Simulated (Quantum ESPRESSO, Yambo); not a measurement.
# CaF2 (Fluorite): the gap under hydrostatic strain, part 2 of 2

Does PBE give the same change of gap under hydrostatic strain as G0W0? The case is CaF2 (Fluorite).

Quantum ESPRESSO 7.5 and Yambo 5.3.0; PBE and many-body steps on it, plane waves. Known limits of the many-body steps: not at the basis limit; coarse k mesh.

So far. Step 6 (G0W0, strain -1 %): The gap on the mesh goes from 7.52 eV to 10.51 eV, a correction of +2.99 eV.

## (7) G0W0, strain +1 %

Level of this step: G0W0 on PBE, plane waves, norm-conserving pseudopotentials (Yambo).

The cell differs from the one that the last finished run ended in (a 3.824 → 3.901 Å, b 3.824 → 3.901 Å, c 3.824 → 3.901 Å).

Contents of gw3.in:

```
HF_and_locXC
gw0
dyson
ppa
em1d
rim_cut
RandQpts= 1000000
RandGvec= 1 RL
EXXRLvcs= 72 Ry
VXCRLvcs= 288 Ry
Chimod= "HARTREE"
% BndsRnXp
 1 | 181 |
%
NGsBlkXp= 339 RL
% LongDrXp
 1 | 1 | 1 |
%
% GbndRnge
 1 | 181 |
%
DysSolver= "n"
ExtendOut
PPAPntXp= 27.21138 eV
% QPkrange
 7 | 7 | 11 | 14 |
 1 | 1 | 11 | 14 |
%
```

The run is started by

```sh
> OMP_NUM_THREADS=1 mpirun -n 4 yambo -F gw3.in -J gw3 -C gw3 > gw3.log
```

What it wrote:

```text
 Yambo, version 5.3.0

 [02] CORE Variables Setup
 =========================

  [... cell, symmetries and grids as in the set-up ...]

  [02.05] Energies & Occupations
  ==============================

  [X] === General ===
  [X] Electronic Temperature                        :  0.000000  0.000000 [eV K]
  [X] Bosonic    Temperature                        :  0.000000  0.000000 [eV K]
  [X] Finite Temperature mode                       : no
  [X] El. density                                   :  0.57181E+24 [cm-3]
[...]
QP @ state[ 1 ] b range                          :  11  14
   QP @ state[ 2 ] K range                          :   7   7
   QP @ state[ 2 ] b range                          :  11  14
   GF energies kind                                 : Perdew, Burke & Ernzerhof(X)+Perdew, Burke & Ernzerhof(C)
   GF WF`s kind                                     : Perdew, Burke & Ernzerhof(X)+Perdew, Burke & Ernzerhof(C)
   Xs energies kind                                 : Perdew, Burke & Ernzerhof(X)+Perdew, Burke & Ernzerhof(C)
   Xs WF`s kind                                     : Perdew, Burke & Ernzerhof(X)+Perdew, Burke & Ernzerhof(C)

 [11] Game Over & Game summary
```

This step gave:

```
G0W0 gap on the points computed              : 10.16 eV
starting gap on the mesh                     : 7.154 eV
k of the valence top                         : 0, -0.5, -0.5
k of the conduction bottom                   : 0, 0, 0
least direct G0W0 gap on the computed points : 10.47 eV
```

The gap on the mesh goes from 7.15 eV to 10.16 eV, a correction of +3.00 eV.

Again on this cell's own states.

## (8) G0W0, strain -2 %

The cell differs from the one that the last finished run ended in (a 3.901 → 3.785 Å, b 3.901 → 3.785 Å, c 3.901 → 3.785 Å).

gw4.in is the same as gw3.in of step 7.

The run is started by

```sh
> OMP_NUM_THREADS=1 mpirun -n 4 yambo -F gw4.in -J gw4 -C gw4 > gw4.log
```

What it wrote:

```text
 Yambo, version 5.3.0

 [02] CORE Variables Setup
 =========================

  [... cell, symmetries and grids as in the set-up ...]

  [02.05] Energies & Occupations
  ==============================

  [X] === General ===
  [X] Electronic Temperature                        :  0.000000  0.000000 [eV K]
  [X] Bosonic    Temperature                        :  0.000000  0.000000 [eV K]
  [X] Finite Temperature mode                       : no
  [X] El. density                                   :  0.62595E+24 [cm-3]
[...]
QP @ state[ 1 ] b range                          :  11  14
   QP @ state[ 2 ] K range                          :   7   7
   QP @ state[ 2 ] b range                          :  11  14
   GF energies kind                                 : Perdew, Burke & Ernzerhof(X)+Perdew, Burke & Ernzerhof(C)
   GF WF`s kind                                     : Perdew, Burke & Ernzerhof(X)+Perdew, Burke & Ernzerhof(C)
   Xs energies kind                                 : Perdew, Burke & Ernzerhof(X)+Perdew, Burke & Ernzerhof(C)
   Xs WF`s kind                                     : Perdew, Burke & Ernzerhof(X)+Perdew, Burke & Ernzerhof(C)

 [11] Game Over & Game summary
```

Hardware: 4 MPI ranks.

Numbers from this step:

```yaml
g0w0_gap_on_the_points_computed: 10.69 eV
starting_gap_on_the_mesh: 7.706 eV
k_of_the_valence_top: 0, -0.5, -0.5
k_of_the_conduction_bottom: 0, 0, 0
least_direct_g0w0_gap_on_the_computed_points: 11.03 eV
```

The gap on the mesh goes from 7.71 eV to 10.69 eV, a correction of +2.99 eV.

Again on this cell's own states.

## (9) G0W0, strain +2 %

The cell differs from the one that the last finished run ended in (a 3.785 → 3.939 Å, b 3.785 → 3.939 Å, c 3.785 → 3.939 Å).

gw5.in is the same as gw4.in of step 8.

The run is started by

```sh
> OMP_NUM_THREADS=1 mpirun -n 4 yambo -F gw5.in -J gw5 -C gw5 > gw5.log
```

What it wrote:

```text
 Yambo, version 5.3.0

 [02] CORE Variables Setup
 =========================

  [... cell, symmetries and grids as in the set-up ...]

  [02.05] Energies & Occupations
  ==============================

  [X] === General ===
  [X] Electronic Temperature                        :  0.000000  0.000000 [eV K]
  [X] Bosonic    Temperature                        :  0.000000  0.000000 [eV K]
  [X] Finite Temperature mode                       : no
  [X] El. density                                   :  0.55516E+24 [cm-3]
[...]
QP @ state[ 1 ] b range                          :  11  14
   QP @ state[ 2 ] K range                          :   7   7
   QP @ state[ 2 ] b range                          :  11  14
   GF energies kind                                 : Perdew, Burke & Ernzerhof(X)+Perdew, Burke & Ernzerhof(C)
   GF WF`s kind                                     : Perdew, Burke & Ernzerhof(X)+Perdew, Burke & Ernzerhof(C)
   Xs energies kind                                 : Perdew, Burke & Ernzerhof(X)+Perdew, Burke & Ernzerhof(C)
   Xs WF`s kind                                     : Perdew, Burke & Ernzerhof(X)+Perdew, Burke & Ernzerhof(C)

 [11] Game Over & Game summary
```

Numbers from this step:

```
G0W0 gap on the points computed              : 9.999 eV
starting gap on the mesh                     : 6.982 eV
k of the valence top                         : 0, -0.5, -0.5
k of the conduction bottom                   : 0, 0, 0
least direct G0W0 gap on the computed points : 10.31 eV
```

The gap on the mesh goes from 6.98 eV to 10.00 eV, a correction of +3.02 eV.

Again on this cell's own states.

## (10) The series

One mesh (4×4×4), Godby-Needs plasmon pole, 181 bands in every cell; hydrostatic strain per length. Fractional positions are the same in all cells.

```
strain (%)  PBE gap (eV)  G0W0 gap (eV)  least direct G0W0 gap (eV)                    G0W0 edges
        -2         7.706         10.693                      11.029  (0.000, -0.500, -0.500) to Γ
        -1         7.515         10.509                      10.838  (0.000, -0.500, -0.500) to Γ
        +0         7.332         10.339                      10.660  (0.000, -0.500, -0.500) to Γ
        +1         7.154         10.158                      10.472  (0.000, -0.500, -0.500) to Γ
        +2         6.982          9.999                      10.308  (0.000, -0.500, -0.500) to Γ
```

## (11) What came out

```yaml
slope_under_compression: −187 (PBE) and −177 (G0W0) meV per %
slope_under_tension: −175 (PBE) and −170 (G0W0) meV per %
gw_settings_unstrained_cell: 4×4×4 mesh, 181 bands
known_limits: not at the basis limit; coarse k mesh
```

In words: On the side of compression the slopes of gap against strain are −187 (PBE) and −177 (G0W0) meV per %. On the side of tension the slopes of gap against strain are −175 (PBE) and −170 (G0W0) meV per %. One line through all points gives volume deformation potentials of -6.03 eV (PBE) and -5.80 eV (G0W0). The G0W0 steps are uneven, so the two slopes carry basis noise. Gaps are read on the mesh, so a valley between its points is missed. Bands and cutoff are finite, so the gap is not at the basis limit. The miss can reach some tenths of an eV and take either sign; the mesh is an error of its own. In the G0W0 run levels were corrected at 2 k points alone, so a gap called «on the mesh» is the least over those, and an edge elsewhere would be missed. The 4×4×4 mesh is coarse for this cell, which bears on the long-range parts of exchange and screening.

[Paths, hosts, dates, memory and timing lines, banners, echoed tables and standing remarks are left out of the program output.]

[Logs are printed without paths, hosts, clocks, repeated set-up lines and the standing remarks that a program may print on its own settings, such as how far it seeks lower states.]

[Runs of the session that timed out or met a known fault of the program may be left out.]

[Hosts, paths, dates, database ids (printed as entryN), source tags and the programs' standing remarks are cut or masked in the printed files.]
